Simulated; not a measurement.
# Magnetic state of BaFeO3 from several starts

Wanted: the moments of BaFeO3 and the energy of each order that was tried.

Main program and level: unnamed code; PBEsol with U = 4.5 eV on Fe d; plane-wave spin-polarised DFT, collinear, PAW, self-consistent single point; PAW set soft_1.

The database entry behind the starting cell differs from later determinations by our own check (an axis about 1.3 % long against later determinations), so it need not match the best structure at ambient conditions.

## (1) The structure

Symmetry: Pm-3m, No. 221, cubic system. The conventional cell has a = 4.020 Å, b = 4.020 Å, c = 4.020 Å, α = 90.00°, β = 90.00°, γ = 90.00°. Ba has 12 O at 2.84 Å nearest. Fe has 6 O at 2.01 Å nearest. Nearest to O lie 2 Fe at 2.01 Å and 4 Ba at 2.84 Å. Farther neighbours and most contacts between anions are not listed.

Coordinates:

```cif
data_structure
_symmetry_space_group_name_H-M 'Pm-3m'
_symmetry_Int_Tables_number 221
_cell_length_a 4.0200
_cell_length_b 4.0200
_cell_length_c 4.0200
_cell_angle_alpha 90.000
_cell_angle_beta 90.000
_cell_angle_gamma 90.000
_cell_volume 64.96
loop_
_atom_site_label
_atom_site_type_symbol
_atom_site_symmetry_multiplicity
_atom_site_Wyckoff_symbol
_atom_site_fract_x
_atom_site_fract_y
_atom_site_fract_z
_atom_site_occupancy
Ba1 Ba 1 a 0.00000 0.00000 0.00000 1
Fe1 Fe 1 b 0.50000 0.50000 0.50000 1
O1 O 3 c 0.50000 0.50000 0.00000 1
```

## (2) Start 1: ferro +

The density is converged from the given moments; the state reached depends on that start.

All moments start parallel, the simplest order.

input.yaml reads:

```yaml
crystal:
  lattice:
    - [4.02, 0.0, 0.0]
    - [0.0, 4.02, 0.0]
    - [0.0, 0.0, 4.02]
  atoms:
    - { symbol: Ba, position: [0.0, 0.0, 0.0] }
    - { symbol: Fe, position: [0.5, 0.5, 0.5], spin: 4.0 }
    - { symbol: O, position: [0.5, 0.5, 0.0] }
    - { symbol: O, position: [0.0, 0.5, 0.5] }
    - { symbol: O, position: [0.5, 0.0, 0.5] }
magnetization:
  spin_polarized: true
kpoints:
  mp_grid: { grid: [8, 8, 8] }
hamiltonian:
  xc: pbesol
  hubbard: { sites: [{ species: Fe, l: d, u_eff: 4.5 }] }
  pseudopotentials: { kind: paw, paw: { folder: soft_1 }, xc_functional: pbe }
scf:
  occupations: { method: fermi_dirac, width: 0.05 }
checkpoint:
  write: ground.run
  compress: false
  write_wavefunctions: false
  write_every: 100000
output:
  write_density: true
  write_potential: true
  elf: true
  volumetric_format: npy
```

Launch:

```
$ dft run input.yaml --threads 4 --pin off --max-ram 8192MiB --backend cpu --events-out ev --progress --plain --runs-dir out
```

Numbers of over 12 decimals in the logs are rounded to 6 here.

Log:

```text
Ba: projections on atomic orbitals take those of the free atom [Kr 4d10] 5s2 5p6 6s2, of charge +0.00 (hamiltonian.pseudopotentials.projection_atoms); the dataset's partial waves leave at most 1.0e-5 of an orbital's norm unspanned inside its sphere
Fe: projections on atomic orbitals take those of the free atom [Ne] 3s2 3p6 3d6 4s2, of charge +0.00 (hamiltonian.pseudopotentials.projection_atoms); the dataset's partial waves leave at most 1.1e-6 of an orbital's norm unspanned inside its sphere
O: projections on atomic orbitals take those of the free atom [He] 2s2 2p4, of charge +0.00 (hamiltonian.pseudopotentials.projection_atoms); the dataset's partial waves leave at most 1.9e-8 of an orbital's norm unspanned inside its sphere
Engine: dft, aarch64-unknown-linux-gnu
Pseudopotentials: kind: paw
Pseudopotential: Ba, paw, valence charge 10, recommended cutoff 420 eV (normal), soft_1/Ba.paw
Pseudopotential: Fe, paw, valence charge 16, recommended cutoff 420 eV (normal), soft_1/Fe.paw
Pseudopotential: O, paw, valence charge 6, recommended cutoff 420 eV (normal), soft_1/O.paw
Functional definition: PBEsol
  exchange = pbesol_x
  correlation = pbesol_c
Crystal: 5 atoms, lattice volume = 64.965 Å³
Basis set: ecut = 420 eV, 1309 PW (Γ)
Bands: 29, of which v1, the nominal top of the filled ones, is band 22 counted from 1 (21 counted from 0)
Symmetry: 48 space group operations
Space group: Pm-3m (ITA 221), of the structure as read, at distance tolerance 4.0e-5 Å
Magnetic group: BNS 221.92 (UNI 1594), of the structure as read, at distance tolerance 4.0e-5 Å
k-points: 35 of 512
Non-local potential: Ba, projectors of the file, l = 0: 3, l = 1: 2, l = 2: 2, l = 3: 2
Non-local potential: Fe, projectors of the file, l = 0: 3, l = 1: 2, l = 2: 3, l = 3: 1
Non-local potential: O, projectors of the file, l = 0: 2, l = 1: 2, l = 2: 1
PAW form: soft (Blöchl's): semilocal exchange-correlation on the pseudo side does not see the compensation charge
PAW frozen core: Ba, regenerated for the run's functional, and the local potential with it (the file was generated under x = pbe(κ = 0.804, μ = 0.219515), c = pbe(β = 0.066725))
PAW frozen core: Fe, regenerated for the run's functional, and the local potential with it (the file was generated under x = pbe(κ = 0.804, μ = 0.219515), c = pbe(β = 0.066725))
PAW frozen core: O, regenerated for the run's functional, and the local potential with it (the file was generated under x = pbe(κ = 0.804, μ = 0.219515), c = pbe(β = 0.066725))
PAW one-centre angular grid: Ba, 194 points (default); XC on 64 Gauss nodes
PAW one-centre angular grid: Fe, 590 points (default); XC on 64 Gauss nodes
PAW one-centre angular grid: O, 110 points (default); XC on 64 Gauss nodes
Initial density: superposition of atomic densities (chi_scale 0.1, normalization cell, long waves kept (reshape's long-wave potential 0.00 eV rms))
Starting moments: Σ|m| = 4 μB on 1 of 5 sites
Initial wavefunctions: pseudopotential atomic-orbital guess
Functional: x = pbesol(κ = 0.804, μ = 0.123457), c = pbesol(β = 0.046)
SCF iter   1: F=—  HF=-11994.429626 eV  |F-HF|=—  |Δ(HF+E_count)|=         —  Δρ=4.29e-2 (↑4.29e-2 ↓4.04e-2)  dr2=4.11e0  dr2_m=1.65e-1  M=4.003 μB ∫|m|=4.311 μB  β_m=1.00  ethr=3.10e-3  ⟨swp⟩=10.1  Hψ=10971  notcnv=0
preconditioner: auto → Kerker (q_TF=auto, 2.557 Å⁻¹)  [metal: Δε(μ)=0.017 eV  Ē_g=11.552 eV  σ=0.050 eV  W_gap=0.09  n_scr=18 (ndim 8)  ℏωp=26.9 eV  f_vac=0.000  D(μ)=0.97/eV (n_scr^D=6)]
spin=Collinear: Kerker preconditioning applied to the charge; magnetization (m = ρ↑ − ρ↓) channel mixes plain (no charge-response kernel on spin).
SCF iter   2: F=—  HF=-11994.103107 eV  |F-HF|=—  |Δ(HF+E_count)|=   3.27e-1  Δρ=2.47e-2 (↑2.27e-2 ↓2.47e-2)  dr2=2.30e0  dr2_m=1.18e-2  M=4.001 μB ∫|m|=4.419 μB  β_m=1.00  ethr=3.10e-3  ⟨swp⟩=2.3  Hψ=3506  notcnv=0  defer=133
SCF iter   3: F=—  HF=-11993.857797 eV  |F-HF|=—  |Δ(HF+E_count)|=   2.45e-1  Δρ=1.16e-2 (↑1.16e-2 ↓1.10e-2)  dr2=7.52e-1  dr2_m=9.83e-4  M=4.012 μB ∫|m|=4.400 μB  β_m=0.30  ethr=3.10e-3  ⟨swp⟩=2.9  Hψ=3189  notcnv=0  defer=133
SCF iter   4: F=—  HF=-11993.715633 eV  |F-HF|=—  |Δ(HF+E_count)|=   1.42e-1  Δρ=8.92e-3 (↑8.92e-3 ↓6.63e-3)  dr2=2.18e-1  dr2_m=2.91e-3  M=4.046 μB ∫|m|=4.380 μB  β_m=0.30  ethr=1.71e-3  ⟨swp⟩=3.0  Hψ=3184  notcnv=0  defer=127
SCF iter   5: F=—  HF=-11993.647754 eV  |F-HF|=—  |Δ(HF+E_count)|=   6.79e-2  Δρ=6.90e-3 (↑5.28e-3 ↓6.90e-3)  dr2=2.71e-2  dr2_m=1.12e-2  M=4.095 μB ∫|m|=4.358 μB  β_m=0.30  ethr=4.96e-4  ⟨swp⟩=3.0  Hψ=4018  notcnv=0  defer=133
SCF iter   6: F=—  HF=-11993.679731 eV  |F-HF|=—  |Δ(HF+E_count)|=   3.20e-2  Δρ=6.34e-3 (↑3.18e-3 ↓6.34e-3)  dr2=2.20e-2  dr2_m=9.52e-3  M=4.108 μB ∫|m|=4.353 μB  β_m=0.30  ethr=6.17e-5  ⟨swp⟩=1.7  Hψ=2418  notcnv=0  defer=132
SCF iter   7: F=—  HF=-11993.686467 eV  |F-HF|=—  |Δ(HF+E_count)|=   6.74e-3  Δρ=3.12e-3 (↑3.12e-3 ↓2.48e-3)  dr2=8.66e-4  dr2_m=4.07e-3  M=4.103 μB ∫|m|=4.356 μB  β_m=1.00  ethr=5.00e-5  ⟨swp⟩=2.3  Hψ=2912  notcnv=0  defer=132
SCF iter   8: F=—  HF=-11993.694569 eV  |F-HF|=—  |Δ(HF+E_count)|=   8.10e-3  Δρ=1.27e-3 (↑1.21e-3 ↓1.27e-3)  dr2=6.51e-4  dr2_m=7.27e-4  M=4.131 μB ∫|m|=4.362 μB  β_m=0.30  ethr=1.97e-6  ⟨swp⟩=2.0  Hψ=3804  notcnv=0  defer=132
SCF iter   9: F=—  HF=-11993.697404 eV  |F-HF|=—  |Δ(HF+E_count)|=   2.83e-3  Δρ=1.23e-3 (↑1.23e-3 ↓9.61e-4)  dr2=1.94e-3  dr2_m=2.54e-4  M=4.129 μB ∫|m|=4.365 μB  β_m=1.00  ethr=1.48e-6  ⟨swp⟩=2.0  Hψ=3648  notcnv=0  defer=132
SCF iter  10: F=—  HF=-11993.698163 eV  |F-HF|=—  |Δ(HF+E_count)|=   7.58e-4  Δρ=7.15e-4 (↑7.15e-4 ↓4.29e-4)  dr2=2.63e-4  dr2_m=1.45e-4  M=4.141 μB ∫|m|=4.367 μB  β_m=0.30  ethr=1.48e-6  ⟨swp⟩=2.3  Hψ=2534  notcnv=0  defer=132
[...]
SCF iter  15: F=—  HF=-11993.699419 eV  |F-HF|=—  |Δ(HF+E_count)|=   7.49e-5  Δρ=5.20e-4 (↑4.12e-4 ↓5.20e-4)  dr2=2.26e-5  dr2_m=1.26e-4  M=4.158 μB ∫|m|=4.370 μB  β_m=0.30  ethr=9.55e-9  ⟨swp⟩=2.0  Hψ=2615  notcnv=0  defer=132
Mixer restart at iter 15: flushing history
spin-set hold released at iteration 15 (settled: charge residual and site-moment steps within their bounds): the magnetisation degrees of freedom join the quasi-Newton model from the next iteration; the mixer history was flushed
SCF iter  16: F=—  HF=-11993.699465 eV  |F-HF|=—  |Δ(HF+E_count)|=   4.63e-5  Δρ=4.15e-4 (↑3.83e-4 ↓4.15e-4)  dr2=6.73e-6  dr2_m=9.39e-5  M=4.160 μB ∫|m|=4.370 μB  β_m=0.57  ethr=9.55e-9  ⟨swp⟩=2.0  Hψ=3404  notcnv=0  defer=132
SCF iter  17: F=—  HF=-11993.699567 eV  |F-HF|=—  |Δ(HF+E_count)|=   1.02e-4  Δρ=4.20e-4 (↑1.89e-4 ↓4.20e-4)  dr2=1.10e-4  dr2_m=3.84e-5  M=4.168 μB ∫|m|=4.372 μB  β_m=0.55  ethr=9.55e-9  ⟨swp⟩=2.6  Hψ=3699  notcnv=0  defer=132
SCF iter  18: F=—  HF=-11993.699563 eV  |F-HF|=—  |Δ(HF+E_count)|=   4.50e-6  Δρ=5.57e-5 (↑5.57e-5 ↓4.47e-5)  dr2=2.16e-6  dr2_m=9.04e-7  M=4.172 μB ∫|m|=4.374 μB  β_m=0.76  ethr=9.55e-9  ⟨swp⟩=2.5  Hψ=3642  notcnv=0  defer=132
SCF iter  19: F=—  HF=-11993.699566 eV  |F-HF|=—  |Δ(HF+E_count)|=   2.97e-6  Δρ=2.66e-5 (↑1.09e-5 ↓2.66e-5)  dr2=5.50e-7  dr2_m=9.28e-8  M=4.172 μB ∫|m|=4.374 μB  β_m=0.88  ethr=4.90e-9  ⟨swp⟩=2.2  Hψ=3094  notcnv=0  defer=132
SCF iter  20: F=—  HF=-11993.699566 eV  |F-HF|=—  |Δ(HF+E_count)|=   8.09e-9  Δρ=1.09e-5 (↑4.10e-6 ↓1.09e-5)  dr2=1.20e-7  dr2_m=1.28e-8  M=4.172 μB ∫|m|=4.374 μB  β_m=0.94  ethr=1.25e-9  ⟨swp⟩=1.9  Hψ=2327  notcnv=0  defer=132
iter 21 met the thresholds in force, and the SCF goes on: an eigenvalue changes by 0.95 meV, over its tolerance of 0.50 meV (output.eigenvalues, Limitations)
SCF iter  21: F=-11993.699566 eV  HF=-11993.699566 eV  |F-HF|=2.56e-8  |Δ(HF+E_count)|=   1.69e-8  Δρ=4.43e-6 (↑2.33e-6 ↓4.43e-6)  dr2=3.15e-8  dr2_m=9.50e-10  M=4.172 μB ∫|m|=4.374 μB  β_m=0.97  ethr=2.27e-10  ⟨swp⟩=7.9  Hψ=6633  notcnv=0
SCF iter  22: F=-11993.699566 eV  HF=-11993.699566 eV  |F-HF|=3.42e-9  |Δ(HF+E_count)|=   3.25e-9  Δρ=1.10e-6 (↑1.10e-6 ↓8.15e-7)  dr2=2.92e-9  dr2_m=2.43e-11  M=4.172 μB ∫|m|=4.374 μB  ethr=7.15e-11  ⟨swp⟩=1.0  Hψ=4238  notcnv=0
SCF 1 converged in 22 iterations: F = -11993.699566 eV  dr2 = 2.92e-9
  greatest PAW one-centre occupation: 1.001 electrons in one spin orbital (limit 2), on the Fe atom at site 1 (counted from 0), in its partial waves of l = 1
SCF converged after 22 iterations
an eigenvalue changed by more than its tolerance at an iteration that met the thresholds in force, so the SCF went on 1 time: the last check found none over its tolerance
Magnetization: 4.1717 μB (24.0858 up, 19.9142 down)
Absolute magnetization: 4.3923 μB (∫|ρ↑−ρ↓|, with the PAW one-centre terms)
Spin contamination: 0.2551 ħ² per cell (⟨S²⟩ above its minimum at these occupations)
Per-site moments (μB) at R_I (Å): [(0.00747727, 1.172560), (3.620647, 0.829125), (0.060496, 0.829125), (0.060496, 0.829125), (0.060496, 0.829125)]
Free energy (F): -11993.699566 eV
Harris-Foulkes:  -11993.699566 eV  (|F-HF|=3.42e-9)
Internal energy: -11993.682808 eV  (E = F + TS)
E sigma→0 (E₀):  -11993.691187 eV
Entropy (-TS):   -0.016758 eV (-3.352 meV/atom)
Fermi energy:    9.695641 eV
--- Per-component energies (eV) ---
  E_band       = -351.894801
  E_kinetic    = 978.555401
  E_local      = -4272.345413  (includes V_loc(G=0)·N_el)
  E_nonlocal   = 538.482527
  E_hartree    = 1716.764590
  E_xc         = -516.772302
  E_vxc        = -539.736263  (∫ρ·V_xc dr)
  E_hubbard    = 2.163049  (on-site DFT+U / exact-exchange correction)
  E_vhub       = -8.850953  (the Hubbard potential's part of the band-sum identity)
  E_paw        = -6923.595114  (= ΣΔE_a)
  E_vpaw       = -481.526323  (= ΣTr[D̂ρ^β])
  E_aug_tail   = 0.000965  (compensation charges beyond the density's cutoff)
  E_ewald      = -3517.373015
  E_core_change = 0.436503  (= ΣΔE_core)
  E_smearing   = -0.016758  (= −TS)
  E_closure    = -0.000000  (closes the sum)
  Σ components = -11993.699566   (vs F -11993.699566, Δ=0.00e0)
--- Band table (eV; the first three rows and the last of 70) ---
  k-point 0 ↑: bands = [... 18 lower, 6.3670, 8.5024, 8.5024, 8.5024, 9.4009, 9.4009, 9.4009, 14.8620, ... 3 higher]
  k-point 1 ↑: bands = [... 18 lower, 6.7807, 8.3827, 8.4914, 8.4914, 9.2354, 9.3527, 9.3527, 15.1299, ... 3 higher]
  k-point 2 ↑: bands = [... 18 lower, 7.3293, 8.1176, 8.5067, 8.5067, 8.9150, 9.2301, 9.2301, 15.7873, ... 3 higher]
  k-point 34 ↓: bands = [... 18 lower, 9.7807, 9.7807, 12.2384, 12.2384, 12.2384, 14.1973, 14.1973, 16.3935, ... 3 higher]
Occupation matrices written to <dir>
```

Run time: 5.4 s. Hardware: 4 threads of Arm Neoverse V2, shared host; peak memory 0.47 GiB.

Reading the cycles: dr2 is the Hartree energy of the density residual (eV), the measure of convergence; HF is the Harris–Foulkes estimate of the energy, which meets the free energy F at convergence.

Site moment by atom:

| atom | site moment (μB) |
| --- | --- |
| Ba1 | 0.01 |
| Fe2 | 3.62 |
| O3 | 0.06 |
| O4 | 0.06 |
| O5 | 0.06 |

The run ends ferromagnetic, with moments up to 3.62 μB.

Spin density in the ac plane at fractional y = 0.500, with atoms of Fe and O within 0.2 Å of it.

Ten even steps from '_' (-0.1 e/Å³) to '@' (7.4 e/Å³), each cell a mean:
```
____________________________
____________________________
____________________________
____________________________
____________....____________
__________..==++--__________
__________::##@@++..________
__________..**##==..________
____________..::..__________
____________________________
____________________________
____________________________
____________________________
____________________________
```
Columns run along a (4.0 Å), rows up along c (4.0 Å). Atoms in or near the plane, at fractional coordinates: Fe at (0.50, 0.50), O at (0.50, 0.00), O at (0.00, 0.50).

Valence density in the ac plane at fractional y = 0.500, with atoms of Fe and O within 0.2 Å of it. It is the smooth field of the valence electrons, not physical close to the nuclei.

Values in e/Å³, 14 rows by 14 columns, each cell a mean:
```
 0  0  0  0  1  2  5  6  4  1  0  0  0  0
 0  0  0  0  0  1  2  3  2  1  0  0  0  0
 0  0  0  0  0  0  1  1  1  0  0  0  0  0
 0  0  0  0  0  0  1  1  0  0  0  0  0  0
 2  1  1  0  0  1  3  4  2  1  0  0  1  1
 5  3  1  1  1  3 11 15  8  2  0  1  2  4
 8  5  2  1  1  6 21 28 15  4  1  1  3  6
 6  4  1  1  1  5 17 21 11  3  1  1  2  5
 2  2  1  0  0  1  5  6  3  1  0  0  1  2
 1  1  0  0  0  0  1  1  1  0  0  0  0  1
 0  0  0  0  0  0  1  1  1  0  0  0  0  0
 0  0  0  0  0  1  1  2  1  1  0  0  0  0
 0  0  0  0  1  2  4  5  3  1  0  0  0  0
 0  0  0  0  1  2  6  8  5  2  0  0  0  0
```
Columns run along a (4.0 Å), rows up along c (4.0 Å). Atoms in or near the plane, at fractional coordinates: Fe at (0.50, 0.50), O at (0.50, 0.00), O at (0.00, 0.50).

ELF in the ac plane at fractional y = 0.500, with atoms of Fe and O within 0.2 Å of it. It is the smooth field of the valence electrons, not physical close to the nuclei.

Values, 14 rows by 14 columns, each cell a mean:
```
0.02 0.02 0.09 0.35 0.74 0.82 0.67 0.56 0.75 0.81 0.61 0.26 0.04 0.02
0.05 0.04 0.06 0.20 0.57 0.75 0.77 0.75 0.78 0.72 0.42 0.14 0.04 0.04
0.31 0.23 0.10 0.09 0.24 0.41 0.51 0.53 0.48 0.37 0.16 0.08 0.14 0.26
0.67 0.58 0.30 0.13 0.11 0.14 0.19 0.20 0.17 0.13 0.10 0.16 0.42 0.61
0.83 0.80 0.61 0.29 0.11 0.20 0.34 0.38 0.29 0.17 0.13 0.37 0.72 0.81
0.71 0.77 0.72 0.37 0.17 0.35 0.61 0.69 0.52 0.29 0.17 0.48 0.78 0.75
0.41 0.62 0.73 0.40 0.21 0.45 0.81 0.89 0.69 0.38 0.20 0.53 0.75 0.56
0.58 0.70 0.73 0.39 0.19 0.41 0.73 0.81 0.61 0.34 0.19 0.51 0.77 0.67
0.82 0.81 0.65 0.31 0.13 0.24 0.41 0.45 0.35 0.20 0.14 0.41 0.75 0.82
0.78 0.71 0.44 0.19 0.10 0.13 0.19 0.21 0.17 0.11 0.11 0.24 0.57 0.74
0.41 0.31 0.13 0.09 0.19 0.31 0.39 0.40 0.37 0.29 0.13 0.09 0.20 0.35
0.11 0.08 0.06 0.13 0.44 0.65 0.73 0.73 0.72 0.61 0.30 0.10 0.06 0.09
0.02 0.03 0.08 0.31 0.71 0.81 0.70 0.62 0.77 0.80 0.58 0.23 0.04 0.02
0.02 0.02 0.11 0.41 0.78 0.82 0.58 0.41 0.71 0.83 0.67 0.31 0.05 0.02
```
Columns run along a (4.0 Å), rows up along c (4.0 Å). Atoms in or near the plane, at fractional coordinates: Fe at (0.50, 0.50), O at (0.50, 0.00), O at (0.00, 0.50).

## (3) Order 2, typed as antiferro q=(1/2,1/2,1/2) +−

Wavevectors q are in fractions of the reciprocal vectors of the first cell as typed.

Now an order with opposed moments, at the same cutoff and smearing.

To compare like with like, the orbital state of the lowest run so far is carried over.

This order needs a doubled cell of 10 atoms.

input.yaml reads:

```yaml
crystal:
  lattice:
    - [8.04, 0.0, 0.0]
    - [4.02, 4.02, 0.0]
    - [4.02, 0.0, 4.02]
  atoms:
    - { symbol: Ba, position: [0.0, 0.0, 0.0] }
    - { symbol: Ba, position: [0.5, 0.0, 0.0] }
    - { symbol: Fe, position: [0.75, 0.5, 0.5], spin: 4.0 }
    - { symbol: Fe, position: [0.25, 0.5, 0.5], spin: -4.0 }
    - { symbol: O, position: [0.0, 0.5, 0.0] }
    - { symbol: O, position: [0.5, 0.5, 0.0] }
    - { symbol: O, position: [0.5, 0.5, 0.5] }
    - { symbol: O, position: [0.0, 0.5, 0.5] }
    - { symbol: O, position: [0.0, 0.0, 0.5] }
    - { symbol: O, position: [0.5, 0.0, 0.5] }
magnetization:
  spin_polarized: true
kpoints:
  mp_grid: { grid: [4, 8, 8] }
hamiltonian:
  xc: pbesol
  hubbard:
    occupation_matrices:
      a1_more:
        matrix:
          - [0.9177, 0.0, 0.0, 0.0, 0.0]
          - [0.0, 0.9976, 0.0, 0.0, 0.0]
          - [0.0, 0.0, 0.9976, 0.0, 0.0]
          - [0.0, 0.0, 0.0, 0.9177, 0.0]
          - [0.0, 0.0, 0.0, 0.0, 0.9976]
      a1_less:
        matrix:
          - [0.27, 0.0, 0.0, 0.0, 0.0]
          - [0.0, 0.1628, 0.0, 0.0, 0.0]
          - [0.0, 0.0, 0.1628, 0.0, 0.0]
          - [0.0, 0.0, 0.0, 0.27, 0.0]
          - [0.0, 0.0, 0.0, 0.0, 0.1628]
    sites:
      - { site: 2, l: d, u_eff: 4.5, starting_ns: [{ spin: up, occupation_matrix: a1_more }, { spin: down, occupation_matrix: a1_less }] }
      - { site: 3, l: d, u_eff: 4.5, starting_ns: [{ spin: up, occupation_matrix: a1_less }, { spin: down, occupation_matrix: a1_more }] }
  pseudopotentials: { kind: paw, paw: { folder: soft_1 }, xc_functional: pbe }
scf:
  occupations: { method: fermi_dirac, width: 0.05 }
  lower_state_search: "off"
checkpoint:
  write: ground.run
  compress: false
  write_wavefunctions: false
  write_every: 100000
```

Log:

```text
[...]
Crystal: 10 atoms, lattice volume = 129.930 Å³
Basis set: ecut = 420 eV, 2637 PW (Γ)
Bands: 58, of which v1, the nominal top of the filled ones, is band 44 counted from 1 (43 counted from 0)
Symmetry: 48 space group operations
[...]
k-points: 19 of 256
[...]
Starting moments: Σ|m| = 8 μB on 2 of 10 sites
Starting magnetic order: antiferromagnet; a translation exchanges its spin sublattices: spin-degenerate at every k-point
[...]
SCF iter   1: F=—  HF=-23988.506591 eV  |F-HF|=—  |Δ(HF+E_count)|=         —  Δρ=4.19e-2 (↑4.19e-2 ↓4.19e-2)  dr2=8.36e0  dr2_m=1.71e-1  M=0.000 μB ∫|m|=7.755 μB  β_m=1.00  ethr=3.10e-3  ⟨swp⟩=6.4  Hψ=4345  notcnv=0  defer=69
[...]
SCF iter  18: F=-23987.031575 eV  HF=-23987.031575 eV  |F-HF|=7.44e-9  |Δ(HF+E_count)|=   2.18e-8  Δρ=3.04e-6 (↑3.04e-6 ↓3.04e-6)  dr2=2.06e-8  dr2_m=4.59e-9  M=0.000 μB ∫|m|=8.082 μB  ethr=1.14e-10  ⟨swp⟩=2.1  Hψ=2023  notcnv=0
SCF 1 converged in 18 iterations: F = -23987.031575 eV  dr2 = 2.06e-8
[...]
SCF converged after 18 iterations
Magnetization: 0.0000 μB (44.0000 up, 44.0000 down)
Absolute magnetization: 8.0887 μB (∫|ρ↑−ρ↓|, with the PAW one-centre terms)
[...]
Per-site moments (μB) at R_I (Å): [(-3.787270248378247e-16, 1.172560), (3.748458586396331e-16, 1.172560), (3.629748, 0.829125), (-3.629748, 0.829125), (-6.6581790344856384e-18, 0.829125), (2.860193821732641e-17, 0.829125), (-1.3258588123822002e-16, 0.829125), (1.697494357812667e-16, 0.829125), (3.702428384441232e-17, 0.829125), (-3.438355147602056e-17, 0.829125)]
Free energy (F): -23987.031575 eV
[...]
Internal energy: -23986.973798 eV  (E = F + TS)
E sigma→0 (E₀):  -23987.002686 eV
Entropy (-TS):   -0.057777 eV (-5.778 meV/atom)
Fermi energy:    9.542341 eV
[...]
--- Specified on-site occupations, and those of the state reported ---
  electrons in the specified blocks: 11.7132 specified, 11.7764 found
  site 3 (l=d) ↑: largest change of an orbital's occupation 0.0521; electrons 1.0284 specified, 1.0257 found; spectral distance 0.0961
  site 2 (l=d) ↓: largest change of an orbital's occupation 0.0521; electrons 1.0284 specified, 1.0257 found; spectral distance 0.0961
[...]
Occupation matrices written to <dir>
```

It took 4.1 s on 4 threads; peak memory 0.68 GiB; 15 s of CPU time.

Site moment by atom:

```
atom  site moment (μB)
 Ba1              0.00
 Ba2              0.00
 Fe3              3.63
 Fe4             -3.63
  O5              0.00
  O6              0.00
  O7              0.00
  O8              0.00
  O9              0.00
 O10              0.00
```

The run ends antiferromagnetic, with moments up to 3.63 μB, 36.8 meV an atom above the first run in free energy.

(Continued in part 2 of 2.)

[Logs and program files are shortened in this print: banners, set-up blocks, solver, clock and traceback lines can be left out without a mark of their own.]

[Logs are printed without paths, hosts, clocks, repeated set-up lines and the standing remarks that a program may print on its own settings, such as how far it seeks lower states.]

[Hosts, paths, dates, database ids (printed as entryN), source tags and the programs' standing remarks are cut or masked in the printed files.]

[Where a cell is said to come from a database of computed structures, the database is the Materials Project.]
